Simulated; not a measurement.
# What goes wrong in a band-gap calculation: InAgTe2 (I-42d)

Aim: a reference run on InAgTe2 (I-42d), then inputs with one mistake each.

Program: an electronic-structure code. Level of theory: DFT, PBE, plane waves, PAW; PAW set soft_1. Results are calculated unless marked as measured.

### Step 1. Set-up

Symmetry: I-42d, No. 122, tetragonal system. The conventional cell has a = 6.467 Å, b = 6.467 Å, c = 12.633 Å, α = 90.00°, β = 90.00°, γ = 90.00°. Nearest to In lie 4 Te at 2.74 Å. Nearest to Ag lie 4 Te at 2.82 Å. Nearest to Te lie 2 In at 2.74 Å and 2 Ag at 2.82 Å. Farther neighbours and most contacts between anions are not listed.

Coordinates:

```cif
data_structure
_symmetry_space_group_name_H-M 'I-42d'
_symmetry_Int_Tables_number 122
_cell_length_a 6.4672
_cell_length_b 6.4672
_cell_length_c 12.6331
_cell_angle_alpha 90.000
_cell_angle_beta 90.000
_cell_angle_gamma 90.000
_cell_volume 528.38
loop_
_atom_site_label
_atom_site_type_symbol
_atom_site_symmetry_multiplicity
_atom_site_Wyckoff_symbol
_atom_site_fract_x
_atom_site_fract_y
_atom_site_fract_z
_atom_site_occupancy
In1 In 4 b 0.50000 0.50000 0.00000 1
Ag1 Ag 4 a 0.00000 0.00000 0.00000 1
Te1 Te 8 d 0.26180 0.25000 0.12500 1
```

The cell and positions come from the Crystallography Open Database and are kept as given unless a step says otherwise. Spin-orbit coupling is left out unless a step names it.

### Step 2. The sound run: PBE bands

Levels along a band path, at the cheap level, show where the edges lie and whether the meshes to come will hold them.

input.yaml reads:

```yaml
crystal:
  lattice:
    - [-3.2336, 3.2336, 6.31655]
    - [3.2336, -3.2336, 6.31655]
    - [3.2336, 3.2336, -6.31655]
  atoms:
    - { symbol: In, position: [0.5, 0.5, 0.0] }
    - { symbol: In, position: [0.25, 0.75, 0.5] }
    - { symbol: Ag, position: [0.0, 0.0, 0.0] }
    - { symbol: Ag, position: [0.75, 0.25, 0.5] }
    - { symbol: Te, position: [0.375, 0.3868, 0.5118] }
    - { symbol: Te, position: [0.6132, 0.125, 0.9882] }
    - { symbol: Te, position: [0.875, 0.8632, 0.4882] }
    - { symbol: Te, position: [0.1368, 0.625, 0.0118] }
kpoints:
  mp_grid: { grid: [6, 6, 6] }
  band_path:
    path:
      - [[0.0, 0.0, 0.0], [0.0, 0.0, 0.5], [0.25, 0.25, 0.25], [0.0, 0.5, 0.0], [0.0, 0.0, 0.0], [0.5, 0.5, -0.5], [0.31551681, 0.68448319, -0.31551681]]
      - [[-0.31551681, 0.31551681, 0.31551681], [0.0, 0.0, 0.0]]
      - [[0.0, 0.0, 0.5], [-0.13103361, 0.13103361, 0.5]]
      - [[0.5, 0.5, -0.13103361], [0.5, 0.5, -0.5]]
    npoints: 10
hamiltonian:
  xc: pbe
  pseudopotentials: { kind: paw, paw: { folder: soft_1 } }
scf:
  occupations: { method: fermi_dirac, width: 0.02 }
  n_extra_bands: 6
output:
  eigenvalues: true
  write_density: true
  write_potential: true
  elf: true
  volumetric_format: npy
```

Started as:

```
> dft run input.yaml --threads 3 --pin off --max-ram 92160MiB --backend cuda --events-out ev --progress --plain --runs-dir out --devices 1 --max-vram 13GiB
```

Numbers of over 12 decimals in the logs are rounded to 6 here.

Log:

```text
scf.n_extra_bands = 6 over 64 filled bands (N_el = 128.0): the run solves 70 bands
GPUs: using 1 of 1 available (devices: 1).
Engine: dft, x86_64-unknown-linux-gnu
Pseudopotentials: kind: paw
Pseudopotential: In, paw, valence charge 13, recommended cutoff 420 eV (normal), soft_1/In.paw
Pseudopotential: Ag, paw, valence charge 19, recommended cutoff 420 eV (normal), soft_1/Ag.paw
Pseudopotential: Te, paw, valence charge 16, recommended cutoff 420 eV (normal), soft_1/Te.paw
Functional definition: PBE
  parameter kappa = 0.804
  parameter beta = 0.066725
  exchange = pbe_x(kappa = kappa, mu = beta*pi^2/3)
  correlation = pbe_c(beta = beta)
device memory: the entry about to start is reckoned to put 6.2 GiB on a device that reports 34.9 GiB free (of which the cap on the GPU budget leaves the run 13.0 GiB)
GPU FFT provider: cuFFT
GPU libraries: cuBLAS 13.8.2, cuFFT 12.4.0, cuSOLVER 12.3.4
Crystal: 8 atoms, lattice volume = 264.188 Å³
Basis set: ecut = 420 eV, 5149 PW (Γ)
Bands: 70, of which v1, the nominal top of the filled ones, is band 64 counted from 1 (63 counted from 0)
Symmetry: 8 space group operations
Space group: I-42d (ITA 122), of the structure as read, at distance tolerance 6.4e-5 Å
k-points: 30 of 216 (time reversal used)
Non-local potential: In, projectors of the file, l = 0: 2, l = 1: 2, l = 2: 2, l = 3: 1
Non-local potential: Ag, projectors of the file, l = 0: 3, l = 1: 2, l = 2: 2, l = 3: 1
Non-local potential: Te, projectors of the file, l = 0: 2, l = 1: 2, l = 2: 2, l = 3: 1
PAW form: soft (Blöchl's): semilocal exchange-correlation on the pseudo side does not see the compensation charge
PAW one-centre angular grid: In, 590 points (default); XC on 64 Gauss nodes
PAW one-centre angular grid: Ag, 590 points (default); XC on 64 Gauss nodes
PAW one-centre angular grid: Te, 590 points (default); XC on 64 Gauss nodes
Initial density: superposition of atomic densities (chi_scale 0.1, normalization cell, long waves kept (reshape's long-wave potential 0.01 eV rms))
Initial wavefunctions: pseudopotential atomic-orbital guess
GPU buffer pool allocated for 157464 grid points (all kernels)
GPU transforms: local potential and band sums: pruned to the plane-wave sphere, on 54×54×54
Functional: x = pbe(κ = 0.804, μ = 0.219515), c = pbe(β = 0.066725)
SCF iter   1: F=—  HF=-54299.373081 eV  |F-HF|=—  |Δ(HF+E_count)|=         —  Δρ=2.18e-2  dr2=1.16e0  ethr=3.10e-3  ⟨swp⟩=7.1  Hψ=8637  notcnv=0
preconditioner: auto → Resta (q_TF=auto, 2.418 Å⁻¹)  ε∞=4.7  [insulator: Δε(μ)=0.297 eV  Ē_g=10.036 eV  σ=0.020 eV  W_gap=1.00  n_scr=68 (ndim 8)  ℏωp=19.4 eV  f_vac=0.096  D(μ)=0.00/eV (n_scr^D=0)  ε∞_Penn≈4.7]
SCF iter   2: F=—  HF=-54299.249673 eV  |F-HF|=—  |Δ(HF+E_count)|=   1.23e-1  Δρ=1.16e-2  dr2=2.87e-1  ethr=9.09e-4  ⟨swp⟩=2.0  Hψ=3243  notcnv=0  defer=50
SCF iter   3: F=—  HF=-54299.242928 eV  |F-HF|=—  |Δ(HF+E_count)|=   6.75e-3  Δρ=4.85e-3  dr2=6.53e-2  ethr=2.24e-4  ⟨swp⟩=3.0  Hψ=3955  notcnv=0  defer=50
SCF iter   4: F=—  HF=-54299.240335 eV  |F-HF|=—  |Δ(HF+E_count)|=   2.59e-3  Δρ=1.07e-3  dr2=5.84e-3  ethr=5.11e-5  ⟨swp⟩=2.1  Hψ=4046  notcnv=0  defer=50
SCF iter   5: F=—  HF=-54299.244600 eV  |F-HF|=—  |Δ(HF+E_count)|=   4.26e-3  Δρ=3.59e-4  dr2=6.29e-4  ethr=4.57e-6  ⟨swp⟩=2.0  Hψ=2872  notcnv=0  defer=50
SCF iter   6: F=—  HF=-54299.243146 eV  |F-HF|=—  |Δ(HF+E_count)|=   1.45e-3  Δρ=1.22e-4  dr2=4.56e-5  ethr=4.91e-7  ⟨swp⟩=3.0  Hψ=3832  notcnv=0  defer=50
SCF iter   7: F=—  HF=-54299.244429 eV  |F-HF|=—  |Δ(HF+E_count)|=   1.28e-3  Δρ=3.02e-5  dr2=2.42e-6  ethr=3.56e-8  ⟨swp⟩=2.0  Hψ=3171  notcnv=0  defer=50
SCF iter   8: F=—  HF=-54299.244436 eV  |F-HF|=—  |Δ(HF+E_count)|=   6.57e-6  Δρ=1.14e-5  dr2=3.28e-7  ethr=1.89e-9  ⟨swp⟩=2.0  Hψ=3130  notcnv=0  defer=50
SCF iter   9: F=-54299.244436 eV  HF=-54299.244436 eV  |F-HF|=7.07e-8  |Δ(HF+E_count)|=   5.61e-7  Δρ=3.06e-6  dr2=3.18e-8  ethr=7.81e-11  ⟨swp⟩=9.3  Hψ=7842  notcnv=0
SCF 1 converged in 9 iterations: F = -54299.244436 eV  dr2 = 3.18e-8
[...]
device memory: the entry about to start is reckoned to put 4.8 GiB on a device that reports 42.7 GiB free (of which the cap on the GPU budget leaves the run 13.0 GiB)
NSCF: frozen V_eff on 94 k-points
SCF converged after 9 iterations
Free energy (F): -54299.244436 eV
Harris-Foulkes:  -54299.244436 eV  (|F-HF|=7.07e-8)
Internal energy: -54299.244436 eV  (E = F + TS)
E sigma→0 (E₀):  -54299.244436 eV
Entropy (-TS):   -0.000000 eV (-0.000 meV/atom)
Fermi energy:    7.857388 eV
--- Per-component energies (eV) ---
  E_band       = -2017.249726
  E_kinetic    = 2065.230869
  E_local      = -16522.125597  (includes V_loc(G=0)·N_el)
  E_nonlocal   = 987.165624
  E_hartree    = 7797.024648
  E_xc         = -1090.832202
  E_vxc        = -985.271770  (∫ρ·V_xc dr)
  E_paw        = -35025.043284  (= ΣΔE_a)
  E_vpaw       = -3156.297282  (= ΣTr[D̂ρ^β])
  E_aug_tail   = 0.001363  (compensation charges beyond the density's cutoff)
  E_ewald      = -12510.665858
  E_smearing   = -0.000000  (= −TS)
  E_closure    = 0.000000  (closes the sum)
  Σ components = -54299.244436   (vs F -54299.244436, Δ=0.00e0)
--- Band table (eV; the first three rows and the last of 30) ---
  k-point 0: bands = [... 60 lower, 5.8424, 7.5491, 7.5491, 7.6478, 8.0663, 9.8329, 9.9589, 11.2616, ... 2 higher]
  k-point 1: bands = [... 60 lower, 6.0932, 6.3804, 7.2682, 7.4747, 9.0064, 9.9587, 10.6724, 10.9830, ... 2 higher]
  k-point 2: bands = [... 60 lower, 6.3493, 6.4129, 6.8893, 7.2795, 9.3534, 9.6405, 10.5691, 10.7018, ... 2 higher]
  k-point 29: bands = [... 60 lower, 6.3582, 6.3582, 6.7245, 6.7245, 9.5822, 9.5822, 9.8807, 9.8807, ... 2 higher]
```

Elapsed: 9.8 s, on 1 × NVIDIA H100 80GB HBM3 (shared by 6 runs) with 3 threads of AMD EPYC 7R13 (Zen 3), shared host; peak memory 1.2 GiB.

Reading the cycles: dr2 is the Hartree energy of the density residual (eV), the measure of convergence; HF is the Harris–Foulkes estimate of the energy, which meets the free energy F at convergence.

This step gave:

* filled bands: 64
* gap: 0.4186 eV
* valence top at: Γ
* conduction bottom at: Γ
* least direct gap: 0.4186 eV

The gap is direct, at Γ.

### Step 3. Faulty input 1

input.yaml, the sections that differ from step 2:

```yaml
kpoints:
  mp_grid: { grid: [3, 3, 3] }
# crystal, hamiltonian, scf, output: as in step 2
```

Log:

```text
[...]
GPUs: using 1 of 1 available (devices: 1).
[...]
GPU FFT provider: cuFFT
GPU libraries: cuBLAS 13.8.2, cuFFT 12.4.0, cuSOLVER 12.3.4
Crystal: 8 atoms, lattice volume = 264.188 Å³
Basis set: ecut = 420 eV, 5149 PW (Γ)
Bands: 70, of which v1, the nominal top of the filled ones, is band 64 counted from 1 (63 counted from 0)
[... 1 set-up line left out ...]
[...]
k-points: 6 of 27 (time reversal used)
[...]
GPU buffer pool allocated for 157464 grid points (all kernels)
[...]
SCF iter   1: F=—  HF=-54299.336717 eV  |F-HF|=—  |Δ(HF+E_count)|=         —  Δρ=2.18e-2  dr2=1.16e0  ethr=3.10e-3  ⟨swp⟩=6.8  Hψ=1709  notcnv=0
[...]
SCF iter   9: F=-54299.210514 eV  HF=-54299.210514 eV  |F-HF|=6.94e-8  |Δ(HF+E_count)|=   5.40e-7  Δρ=3.04e-6  dr2=3.12e-8  ethr=7.81e-11  ⟨swp⟩=9.2  Hψ=1547  notcnv=0
SCF 1 converged in 9 iterations: F = -54299.210514 eV  dr2 = 3.12e-8
[...]
SCF converged after 9 iterations
Free energy (F): -54299.210514 eV
[...]
Internal energy: -54299.210513 eV  (E = F + TS)
E sigma→0 (E₀):  -54299.210514 eV
Entropy (-TS):   -0.000001 eV (-0.000 meV/atom)
Fermi energy:    7.860326 eV
[...]
--- Band table (eV; the first three rows and the last of 6) ---
  k-point 0: bands = [... 60 lower, 5.8456, 7.5525, 7.5525, 7.6522, 8.0682, 9.8343, 9.9609, 11.2622, ... 2 higher]
  k-point 1: bands = [... 60 lower, 6.3527, 6.4160, 6.8929, 7.2829, 9.3552, 9.6422, 10.5706, 10.7039, ... 2 higher]
  k-point 2: bands = [... 60 lower, 6.0702, 6.4056, 6.8106, 7.2859, 9.4638, 10.0654, 10.7930, 11.0036, ... 2 higher]
  k-point 5: bands = [... 60 lower, 6.0002, 6.2411, 6.8610, 7.0889, 9.5782, 9.9230, 10.1681, 10.7510, ... 2 higher]
```

Elapsed: 4.8 s, on 1 × NVIDIA H100 80GB HBM3 (shared by 6 runs) with 3 threads; peak memory 0.97 GiB.

It printed:

```
Fermi energy     : 7.860 eV
gap              : 0.4159 eV
least direct gap : 0.4159 eV
```

**Question.** What is wrong here?

The run ended normally, though the input holds a fault or crude settings.

The fault: gap read off a coarse mesh, no band path. The gap is then the least over a few points, which may miss the edges; the density is rough too. The gap by band count reads 0.42 eV against 0.42 eV.

### Step 4. Faulty input 2

Edit input.yaml of step 3 so:

```diff
@@ -15,3 +15,3 @@
 kpoints:
-  mp_grid: { grid: [3, 3, 3] }
+  mp_grid: { grid: [1, 1, 1] }
 hamiltonian:
@@ -24,5 +24 @@
   eigenvalues: true
-  write_density: true
-  write_potential: true
-  elf: true
-  volumetric_format: npy
```

Log:

```text
[...]
GPUs: using 1 of 1 available (devices: 1).
[...]
GPU FFT provider: cuFFT
GPU libraries: cuBLAS 13.8.2, cuFFT 12.4.0, cuSOLVER 12.3.4
Crystal: 8 atoms, lattice volume = 264.188 Å³
Basis set: ecut = 420 eV, 5149 PW (Γ)
Bands: 70, of which v1, the nominal top of the filled ones, is band 64 counted from 1 (63 counted from 0)
[... 1 set-up line left out ...]
[...]
k-points: 1
[...]
GPU buffer pool allocated for 157464 grid points (all kernels)
[...]
SCF iter   1: F=—  HF=-54297.172230 eV  |F-HF|=—  |Δ(HF+E_count)|=         —  Δρ=2.31e-2  dr2=1.35e0  ethr=3.10e-3  ⟨swp⟩=6.0  Hψ=272  notcnv=0
[...]
SCF iter   9: F=-54297.032302 eV  HF=-54297.032302 eV  |F-HF|=3.56e-8  |Δ(HF+E_count)|=   4.80e-7  Δρ=3.16e-6  dr2=3.35e-8  ethr=7.81e-11  ⟨swp⟩=10.0  Hψ=288  notcnv=0
SCF 1 converged in 9 iterations: F = -54297.032302 eV  dr2 = 3.35e-8
[...]
SCF converged after 9 iterations
Free energy (F): -54297.032302 eV
[...]
Internal energy: -54297.032215 eV  (E = F + TS)
E sigma→0 (E₀):  -54297.032259 eV
Entropy (-TS):   -0.000088 eV (-0.011 meV/atom)
Fermi energy:    7.908509 eV
[...]
--- Band table (eV) ---
  k-point 0: bands = [... 60 lower, 5.8957, 7.6284, 7.6284, 7.7255, 8.0912, 9.8386, 9.9995, 11.2663, ... 2 higher]
```

The job ended after 5.7 s (1 × NVIDIA H100 80GB HBM3 (shared by 6 runs) with 3 threads; peak memory 0.85 GiB; 3.5 s of CPU time).

It printed:

```
Fermi energy     : 7.909 eV
gap              : 0.3658 eV
least direct gap : 0.3658 eV
```

Question: What is the fault?

The run ended normally, though the input holds a fault or crude settings.

The fault: gap read at the zone centre alone. One k point gives a poor density, and only the levels at Γ. The gap by band count reads 0.37 eV against 0.42 eV.

### Step 5. Faulty input 3

Edit input.yaml of step 4 so:

```diff
@@ -15,3 +15,3 @@
 kpoints:
-  mp_grid: { grid: [1, 1, 1] }
+  mp_grid: { grid: [6, 6, 6] }
 hamiltonian:
@@ -20,4 +20,5 @@
 scf:
-  occupations: { method: fermi_dirac, width: 0.02 }
+  occupations: { method: fixed }
   n_extra_bands: 6
+  mixing_beta: 0.3
 output:
```

Started as:

```
> dft run input.yaml --threads 3 --pin off --max-ram 92160MiB --backend cpu --events-out ev --progress --plain --runs-dir out
```

Log:

```text
Error: YAML parse error: error: line 23 column 3: unknown field `mixing_beta`, expected one of max_iter, algorithm, n_extra_bands, self_checks, convergence, lower_state_search, omitted_lower_state_checks, lower_solution_reach, mixing, occupations, eigensolver, initial_density, exx
  --> <input>:23:3
   |
21 |   occupations: { method: fixed }
22 |   n_extra_bands: 6
23 |   mixing_beta: 0.3
   |   ^ unknown field `mixing_beta`, expected one of max_iter, algorithm, n_extra_bands, self_checks, convergence, lower_state_search, omitted_lower_state_checks, lower_solution_reach, mixing, occupations, eigensolver, initial_density, exx
24 | output:
25 |   eigenvalues: true
   |
```

The job ended after 0.06 s (3 threads; peak memory 0.028 GiB).

What is wrong here?

The run ended with an error.

The program's message: “Error: YAML parse error: error: line 23 column 3: unknown field `mixing_beta`, expected one of max_iter, algorithm, n_extra_bands, self_checks, convergence, lower_state_search, omitted_lower_state_che …”

The fault: a key or word of another program. The word belongs to another program; here the wavefunction cutoff is basis.ecutwfc, the mesh kpoints.mp_grid and the screened hybrid hse06.

### Step 6. Faulty input 4

input.yaml, the sections that differ from step 5:

```yaml
kpoints:
  mp_grid: { grid: [6, 6, 6] }
  band_path:
    path:
      - [0.0, 0.0, 0.0]
      - [0.0, 0.0, 0.5]
      - [0.25, 0.25, 0.25]
      - [0.0, 0.5, 0.0]
      - [0.5, 0.5, -0.5]
      - [0.31551681, 0.68448319, -0.31551681]
      - [-0.31551681, 0.31551681, 0.31551681]
      - [-0.13103361, 0.13103361, 0.5]
    npoints: 1
scf:
  occupations: { method: fermi_dirac, width: 0.02 }
  n_extra_bands: 6
  max_iter: 60
output:
  eigenvalues: true
  write_density: true
  write_potential: true
  elf: true
  volumetric_format: npy
basis:
  ecutwfc: 80
# crystal, hamiltonian: as in step 5
```

Started as:

```
> dft run input.yaml --threads 3 --pin off --max-ram 92160MiB --backend cuda --events-out ev --progress --plain --runs-dir out --devices 1 --max-vram 13GiB
```

Log:

```text
Warning: basis.ecutwfc = 80 eV is below the records' recommended 420 eV, and the density's cutoff is lower with it unless basis.ecutrho_ratio is high enough to keep the records' density cutoff: compare with a run at a higher cutoff
Warning: basis.ecutrho_ratio 4 (ecutrho = 320 eV, dense FFT grid 24×24×24): the grid does not resolve the core-correction charge of In (measure 2.07 e/Å^2.5), Te (1.28), Ag (0.33); warned from 0.08. The energy and each atom's force then go with where the atoms sit on the grid: [figures from the program's tests cut] If this deck is also warned that a cutoff or its ratio is below what is recommended, mend that before a [...]
[...]
GPUs: using 1 of 1 available (devices: 1).
[...]
GPU FFT provider: cuFFT
GPU libraries: cuBLAS 13.8.2, cuFFT 12.4.0, cuSOLVER 12.3.4
Crystal: 8 atoms, lattice volume = 264.188 Å³
Basis set: ecut = 80 eV, 445 PW (Γ)
Bands: 70, of which v1, the nominal top of the filled ones, is band 64 counted from 1 (63 counted from 0)
[... 1 set-up line left out ...]
[...]
k-points: 30 of 216 (time reversal used)
[...]
GPU buffer pool allocated for 13824 grid points (all kernels)
[...]
SCF iter   1: F=—  HF=-52320.092768 eV  |F-HF|=—  |Δ(HF+E_count)|=         —  Δρ=1.04e0  dr2=2.62e3  ethr=3.10e-3  ⟨swp⟩=6.1  Hψ=8345  notcnv=0
[...]
SCF iter  12: F=-50812.091010 eV  HF=-50812.091010 eV  |F-HF|=7.71e-10  |Δ(HF+E_count)|=   4.21e-7  Δρ=4.78e-7  dr2=1.04e-9  ethr=7.81e-11  ⟨swp⟩=6.9  Hψ=6463  notcnv=0
SCF 1 converged in 12 iterations: F = -50812.091010 eV  dr2 = 1.04e-9
[...]
NSCF: frozen V_eff on 8 k-points
SCF converged after 12 iterations
Free energy (F): -50812.091010 eV
[...]
Internal energy: -50812.079523 eV  (E = F + TS)
E sigma→0 (E₀):  -50812.085267 eV
Entropy (-TS):   -0.011486 eV (-1.436 meV/atom)
Fermi energy:    2.274071 eV
[...]
--- Band table (eV; the first three rows and the last of 30) ---
  k-point 0: bands = [... 60 lower, 1.4375, 1.4375, 1.7579, 2.7423, 2.7423, 3.0340, 5.9561, 6.6619, ... 2 higher]
  k-point 1: bands = [... 60 lower, 1.8002, 1.9093, 2.5365, 2.6068, 2.7600, 2.9288, 5.9968, 6.9989, ... 2 higher]
  k-point 2: bands = [... 60 lower, 2.0572, 2.5376, 2.5930, 2.9404, 3.1804, 3.6317, 6.5909, 6.7983, ... 2 higher]
  k-point 29: bands = [... 60 lower, 2.5186, 2.5186, 2.7908, 2.7908, 3.0198, 3.0198, 6.9186, 6.9186, ... 2 higher]
```

It took 6.1 s on 1 × NVIDIA H100 80GB HBM3 (shared by 6 runs) with 3 threads; peak memory 0.92 GiB; 4.7 s of CPU time.

It printed:

```
Fermi energy     : 2.274 eV
gap              : -1.199 eV
least direct gap : 0 eV
```

Q: What is the fault?

The run ended normally, though the input holds a fault or crude settings.

The fault: cutoff far too low. The basis can't hold the pseudo-orbitals, so levels and energy are far off. The gap by band count reads -1.20 eV (the bands overlap) against 0.42 eV.

### Step 7. Results

| Quantity | Value |
| --- | --- |
| sound run | gap 0.42 eV |
| gap read off a coarse mesh, no band path | converged, gap 0.42 eV |
| gap read at the zone centre alone | converged, gap 0.37 eV |
| a key or word of another program | refused |
| cutoff far too low | converged, gap -1.20 eV |

3 of the 4 faulty inputs ran to the end and printed a gap: a normal exit is no proof of a sound input, and warnings, forces and pressure in the log are worth a look. One did no harm to the gap here: gap read off a coarse mesh, no band path.

[Paths, hosts, dates, memory and timing lines, banners, echoed tables and standing remarks are left out of the program output.]

[Logs are printed without paths, hosts, clocks, repeated set-up lines and the standing remarks that a program may print on its own settings, such as how far it seeks lower states.]

[Runs of the session that timed out or met a known fault of the program may be left out.]

[Cells called generated may have been cut or substituted from an entry of the Crystallography Open Database or the Materials Project.]

[Hosts, paths, dates, database ids (printed as entryN), source tags and the programs' standing remarks are cut or masked in the printed files.]
